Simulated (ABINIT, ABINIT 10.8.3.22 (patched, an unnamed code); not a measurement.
## Quasiparticle gap of LiBH4 (F-43m) in ABINIT

Aim: the G0W0 gap of LiBH4 (F-43m) on PBEsol, step by step.

Program: ABINIT 10.8.3.22 (patched build). Level of theory: PBEsol and many-body steps on it, plane waves. Results are calculated unless marked as measured.

This is a report of a sequence of runs, with most program output left out.

## Step 1: The structure

It takes space group F-43m (No. 216, cubic). Conventional cell: a = 5.711 Å, b = 5.711 Å, c = 5.711 Å, α = 90.00°, β = 90.00°, γ = 90.00°. Li has 12 H at 2.37 Å nearest. Nearest to B lie 4 H at 1.22 Å. H has 1 B at 1.22 Å nearest. Farther neighbours are not listed.

The cell and positions are those that the Materials Project relaxed with its own functionals (PBE, PBE+U or r2SCAN), kept fixed.

## Step 2: Ground state

This step: ABINIT 10.8.3.22 (patched build); DFT, PBEsol, plane waves, norm-conserving pseudopotentials.

The ground-state density comes first.

File run.abi:

```
acell 3*1.0 Angstrom
rprim 
  0.000000000000 2.855319000000 2.855319000000
  2.855319000000 0.000000000000 2.855319000000
  2.855319000000 2.855319000000 -0.000000000000
ntypat 3
znucl 3 5 1
natom 6
typat 1 2 3 3 3 3
xred 
  0.000000000000 0.000000000000 0.000000000000
  0.500000000000 0.500000000000 0.500000000000
  0.376786667500 0.376786667500 0.376786667500
  0.869639997500 0.376786667500 0.376786667500
  0.376786667500 0.376786667500 0.869639997500
  0.376786667500 0.869639997500 0.376786667500
pp_dirpath "pseudos"
pseudos "Li.upf, B.upf, H.upf"
ecut 34
ngkpt 6 6 6
nshiftk 1
shiftk 0 0 0
kptopt 1
chksymbreak 0
nband 12
occopt 1
tolvrs 1e-10
nstep 60
prtwf 0
optforces 0
optstress 0
indata_prefix "in"
outdata_prefix "out"
tmpdata_prefix "tmp"
```

On the command line:

```sh
$ abinit run.abi > log
```

Elapsed: 17 s, on 1 MPI rank of Arm Neoverse V2, shared host; peak memory 0.08 GiB.

Numbers from this step:

```yaml
total_energy: -338.7438 eV
gap: 5.992 eV
k_of_the_valence_top: 0, 0, 0
k_of_the_conduction_bottom: 0.5, 0, 0
least_direct_gap: 6.297 eV
```

The gap is indirect, with the least direct gap 0.31 eV higher.

## Step 3: Bands along the symmetry lines

Levels along a band path, at the cheap level, show where the edges lie and whether the meshes to come will hold them.

File run.abi:

```
acell 3*1.0 Angstrom
rprim 
  0.000000000000 2.855319000000 2.855319000000
  2.855319000000 0.000000000000 2.855319000000
  2.855319000000 2.855319000000 -0.000000000000
ntypat 3
znucl 3 5 1
natom 6
typat 1 2 3 3 3 3
xred 
  0.000000000000 0.000000000000 0.000000000000
  0.500000000000 0.500000000000 0.500000000000
  0.376786667500 0.376786667500 0.376786667500
  0.869639997500 0.376786667500 0.376786667500
  0.376786667500 0.376786667500 0.869639997500
  0.376786667500 0.869639997500 0.376786667500
pp_dirpath "pseudos"
pseudos "Li.upf, B.upf, H.upf"
ecut 34
iscf -2
irdden 1
kptopt 0
nkpt 50
kpt 
  0.00000000 0.00000000 0.00000000
  -0.06250000 -0.06250000 0.00000000
  -0.12500000 -0.12500000 0.00000000
  -0.18750000 -0.18750000 0.00000000
  -0.25000000 -0.25000000 0.00000000
  -0.31250000 -0.31250000 0.00000000
  -0.37500000 -0.37500000 0.00000000
  -0.43750000 -0.43750000 0.00000000
  -0.50000000 -0.50000000 0.00000000
  -0.48437500 -0.48437500 0.03125000
  -0.46875000 -0.46875000 0.06250000
  -0.45312500 -0.45312500 0.09375000
  -0.43750000 -0.43750000 0.12500000
  -0.42187500 -0.42187500 0.15625000
  -0.40625000 -0.40625000 0.18750000
  -0.39062500 -0.39062500 0.21875000
  -0.37500000 -0.37500000 0.25000000
  -0.37500000 0.00000000 0.37500000
  -0.32812500 0.00000000 0.32812500
  -0.28125000 0.00000000 0.28125000
  -0.23437500 0.00000000 0.23437500
  -0.18750000 0.00000000 0.18750000
  -0.14062500 0.00000000 0.14062500
  -0.09375000 0.00000000 0.09375000
  -0.04687500 0.00000000 0.04687500
  0.00000000 0.00000000 0.00000000
  0.00000000 0.00000000 0.06250000
  0.00000000 0.00000000 0.12500000
  0.00000000 0.00000000 0.18750000
  0.00000000 0.00000000 0.25000000
  0.00000000 0.00000000 0.31250000
  0.00000000 0.00000000 0.37500000
  0.00000000 0.00000000 0.43750000
  -0.00000000 0.00000000 0.50000000
  -0.06250000 -0.03125000 0.46875000
  -0.12500000 -0.06250000 0.43750000
  -0.18750000 -0.09375000 0.40625000
  -0.25000000 -0.12500000 0.37500000
  -0.31250000 -0.15625000 0.34375000
  -0.37500000 -0.18750000 0.31250000
  -0.43750000 -0.21875000 0.28125000
  -0.50000000 -0.25000000 0.25000000
  -0.50000000 -0.28125000 0.21875000
  -0.50000000 -0.31250000 0.18750000
  -0.50000000 -0.34375000 0.15625000
  -0.50000000 -0.37500000 0.12500000
  -0.50000000 -0.40625000 0.09375000
  -0.50000000 -0.43750000 0.06250000
  -0.50000000 -0.46875000 0.03125000
  -0.50000000 -0.50000000 0.00000000
istwfk *1
nband 12
nbdbuf 2
tolwfr 1e-08
nstep 40
prtwf 0
prtvol 0
indata_prefix "in"
outdata_prefix "out"
tmpdata_prefix "tmp"
```

On the command line:

```sh
$ abinit run.abi > log
```

Run time: 20 s. Hardware: 1 MPI rank; peak memory 0.09 GiB.

This step gave:

- gap: 5.992 eV
- k of the valence top: 0, 0, 0
- k of the conduction bottom: 0, 0, 0.5
- least direct gap: 6.297 eV

The gap is 5.992 eV, as in the run before at this level.

Electronic bands along the path, in eV, zero at the top of the highest filled band; v1 is the highest filled band, c1 the lowest empty one:

```
    point     v4     v3     v2     v1    c1    c2     c3     c4
        Γ  -7.80   0.00   0.00   0.00  7.22  8.80   8.80   8.80
  halfway  -7.11  -1.56  -0.52  -0.52  6.85  8.25   9.19   9.72
        X  -5.84  -3.55  -0.97  -0.97  6.06  6.95  11.12  11.37
  halfway  -5.85  -3.50  -1.13  -0.91  6.33  7.20  10.54  11.04
        U  -5.92  -3.36  -1.37  -0.76  6.68  7.99   9.85  10.32
jump to K  -5.92  -3.36  -1.37  -0.76  6.68  7.99   9.85  10.32
  halfway  -7.06  -1.83  -0.73  -0.15  7.44  7.68   9.19   9.46
        Γ  -7.80   0.00   0.00   0.00  7.22  8.80   8.80   8.80
  halfway  -7.30  -1.55  -0.16  -0.16  6.77  8.86   8.86   9.04
        L  -6.53  -3.12  -0.30  -0.30  5.99  8.35   8.35  10.87
  halfway  -6.24  -3.12  -1.07  -0.57  6.97  7.90   9.16  10.08
        W  -5.85  -3.38  -1.37  -0.99  7.74  8.11   8.97   9.32
  halfway  -5.84  -3.47  -1.17  -0.98  6.68  7.36  10.15  10.47
        X  -5.84  -3.55  -0.97  -0.97  6.06  6.95  11.12  11.37
```

## Step 4: Empty states on the mesh, 4×4×4 mesh, 50 bands

The sums over transitions need many empty states on a uniform mesh; this step solves for them.

File run.abi:

```
acell 3*1.0 Angstrom
rprim 
  0.000000000000 2.855319000000 2.855319000000
  2.855319000000 0.000000000000 2.855319000000
  2.855319000000 2.855319000000 -0.000000000000
ntypat 3
znucl 3 5 1
natom 6
typat 1 2 3 3 3 3
xred 
  0.000000000000 0.000000000000 0.000000000000
  0.500000000000 0.500000000000 0.500000000000
  0.376786667500 0.376786667500 0.376786667500
  0.869639997500 0.376786667500 0.376786667500
  0.376786667500 0.376786667500 0.869639997500
  0.376786667500 0.869639997500 0.376786667500
pp_dirpath "pseudos"
pseudos "Li.upf, B.upf, H.upf"
ecut 34
ngkpt 4 4 4
nshiftk 1
shiftk 0 0 0
kptopt 1
chksymbreak 0
iscf -2
irdden 1
istwfk *1
nband 50
nbdbuf 4
tolwfr 1e-09
nstep 60
prtvol 0
indata_prefix "in"
outdata_prefix "out"
tmpdata_prefix "tmp"
```

On the command line:

```sh
$ abinit run.abi > log
```

Run time: 22 s. Hardware: 1 MPI rank; peak memory 0.08 GiB.

Numbers from this step:

- gap: 5.992 eV
- k of the valence top: 0, 0, 0
- k of the conduction bottom: 0.5, 0, 0
- least direct gap: 6.297 eV
- k points computed: 8
- lowest point of the top converged band, above the valence top: 46.66 eV

On this mesh the gap is 5.992 eV.

## Step 5: Screening, 4×4×4 mesh, 46 bands, screening to 119.7 eV

The RPA dielectric matrix is built and inverted for each q.

This step: RPA screening on PBEsol, plane waves, norm-conserving pseudopotentials.

Changes to run.abi since step 4:

```diff
@@ -24,10 +24,11 @@
 chksymbreak 0
-iscf -2
-irdden 1
 istwfk *1
-nband 50
-nbdbuf 4
-tolwfr 1e-09
-nstep 60
-prtvol 0
+occopt 1
+irdwfk 1
+optdriver 3
+nband 46
+ecuteps 4.4
+inclvkb 2
+awtr 1
+symchi 1
 indata_prefix "in"
```

On the command line:

```sh
$ abinit run.abi > log
```

Elapsed: 11 s, on 1 MPI rank; peak memory 0.2 GiB.

This step gave:

| Item | Value |
| --- | --- |
| ε∞ with local fields, on this mesh, along the program's q direction | 2.897 |
| the same without local fields | 3.267 |
| plasma frequency | 17.21 eV |
| plane waves in the screening matrix | 137 |

Local fields lower ε∞ by 11 %. On a Γ-centred mesh this coarse the value itself is usually too large, while a short band sum pulls it down.

## Step 6: Self-energy, 4×4×4 mesh, 46 bands, screening to 119.7 eV

The self-energy is evaluated for the states that the input lists, and the levels follow from it, in one-shot runs by the linearised quasiparticle equation.

This step: G0W0 on PBEsol, plane waves, norm-conserving pseudopotentials.

Changes to run.abi since step 5:

```diff
@@ -27,8 +27,17 @@
 irdwfk 1
-optdriver 3
+optdriver 4
 nband 46
+gwcalctyp 0
+ecutsigx 34
+symsigma 1
+nkptgw 2
+kptgw 
+  0.0000000000 0.0000000000 0.0000000000
+  0.5000000000 0.0000000000 0.0000000000
+bdgw 
+  3 9
+  4 8
 ecuteps 4.4
-inclvkb 2
-awtr 1
-symchi 1
+irdscr 1
+ppmodel 1
 indata_prefix "in"
```

On the command line:

```sh
$ abinit run.abi > log
```

Wall time 7.1 s (1 MPI rank); peak memory 0.2 GiB.

This step gave:

| Item | Value |
| --- | --- |
| G0W0 gap on the points computed | 8.414 eV |
| starting gap on the mesh | 5.992 eV |
| k of the valence top | 0, 0, 0 |
| k of the conduction bottom | 0.5, 0, 0 |
| Z at the valence top | 0.799 |
| Z at the conduction bottom | 0.839 |
| least direct G0W0 gap on the computed points | 8.752 eV |

The gap on the mesh goes from 5.99 eV to 8.41 eV, a correction of +2.42 eV.

Limits: finite bands, cutoff and mesh; coarse k mesh. v1 is the top filled band, c1 the lowest empty one. Levels before and after the correction, in eV, zero at the valence-band top of each column:

```
           conduction bottom  valence top
Kohn-Sham               5.99         0.00
     G0W0               8.41         0.00
```

```
                     level  energy (eV)
Kohn-Sham          Γ v3-v1        0.000
Kohn-Sham             Γ c1        7.219
Kohn-Sham          Γ c2-c4        8.803
Kohn-Sham  (0.5 0 0) v2-v1       -0.305
Kohn-Sham     (0.5 0 0) c1        5.992
Kohn-Sham  (0.5 0 0) c2-c3        8.349
     G0W0          Γ v3-v1        0.000
     G0W0             Γ c1        9.816
     G0W0          Γ c2-c4       11.481
     G0W0  (0.5 0 0) v2-v1       -0.338
     G0W0     (0.5 0 0) c1        8.414
     G0W0  (0.5 0 0) c2-c3       10.931
```

## Step 7: Where the time went

Times are wall times on 1 MPI rank of Arm Neoverse V2, shared host, good to a factor of about two.

```
                          step   time  share  memory (GiB)
                  ground state   17 s   22 %          0.08
bands along the symmetry lines   20 s   26 %          0.09
      empty states on the mesh   22 s   28 %          0.08
                     screening   11 s   14 %           0.2
                   self-energy  7.1 s    9 %           0.2
```

## Step 8: Summary of results

- PBEsol gap: 5.99 eV, indirect
- G0W0 gap on the mesh: 8.41 eV
- GW settings: 4×4×4 mesh, 46 bands, screening to 119.7 eV, Godby-Needs plasmon pole
- known limits: not at the basis limit; coarse k mesh

What this shows: G0W0 moves the gap on the mesh from 5.99 eV to 8.41 eV (+2.42 eV), with Z of 0.80 and 0.84 at the edges. Local fields lower the RPA ε∞ on this mesh from 3.27 to 2.90; a Γ-centred mesh this coarse tends to raise both, most where the direct gap is narrow, while a short band sum lowers them. Only 2 of the mesh's irreducible points were corrected, so a valley elsewhere could overtake. Bands and cutoff are finite, so the gap is not at the basis limit. The miss can reach some tenths of an eV and take either sign; the mesh is an error of its own. In the G0W0 run levels were corrected at 2 k points alone, so a gap called «on the mesh» is the least over those, and an edge elsewhere would be missed. The 4×4×4 mesh is coarse for this cell, which bears on the long-range parts of exchange and screening.

[Paths, hosts, dates, memory and timing lines, banners, echoed tables and standing remarks are left out of the program output.]

[Logs are printed without paths, hosts, clocks, repeated set-up lines and the standing remarks that a program may print on its own settings, such as how far it seeks lower states.]

[Runs of the session that timed out or met a known fault of the program may be left out.]

[Hosts, paths, dates, database ids (printed as entryN), source tags and the programs' standing remarks are cut or masked in the printed files.]

[G0W0 gaps are taken among the corrected bands and points alone; a level outside them can change the order at an edge.]

[Where the unnamed code stands beside ABINIT at settings called matched, ABINIT's density can come from a denser mesh and the files from another edition; pairs whose starting gaps differed by over 0.03 eV were left out, so agreement reads better than it is.]
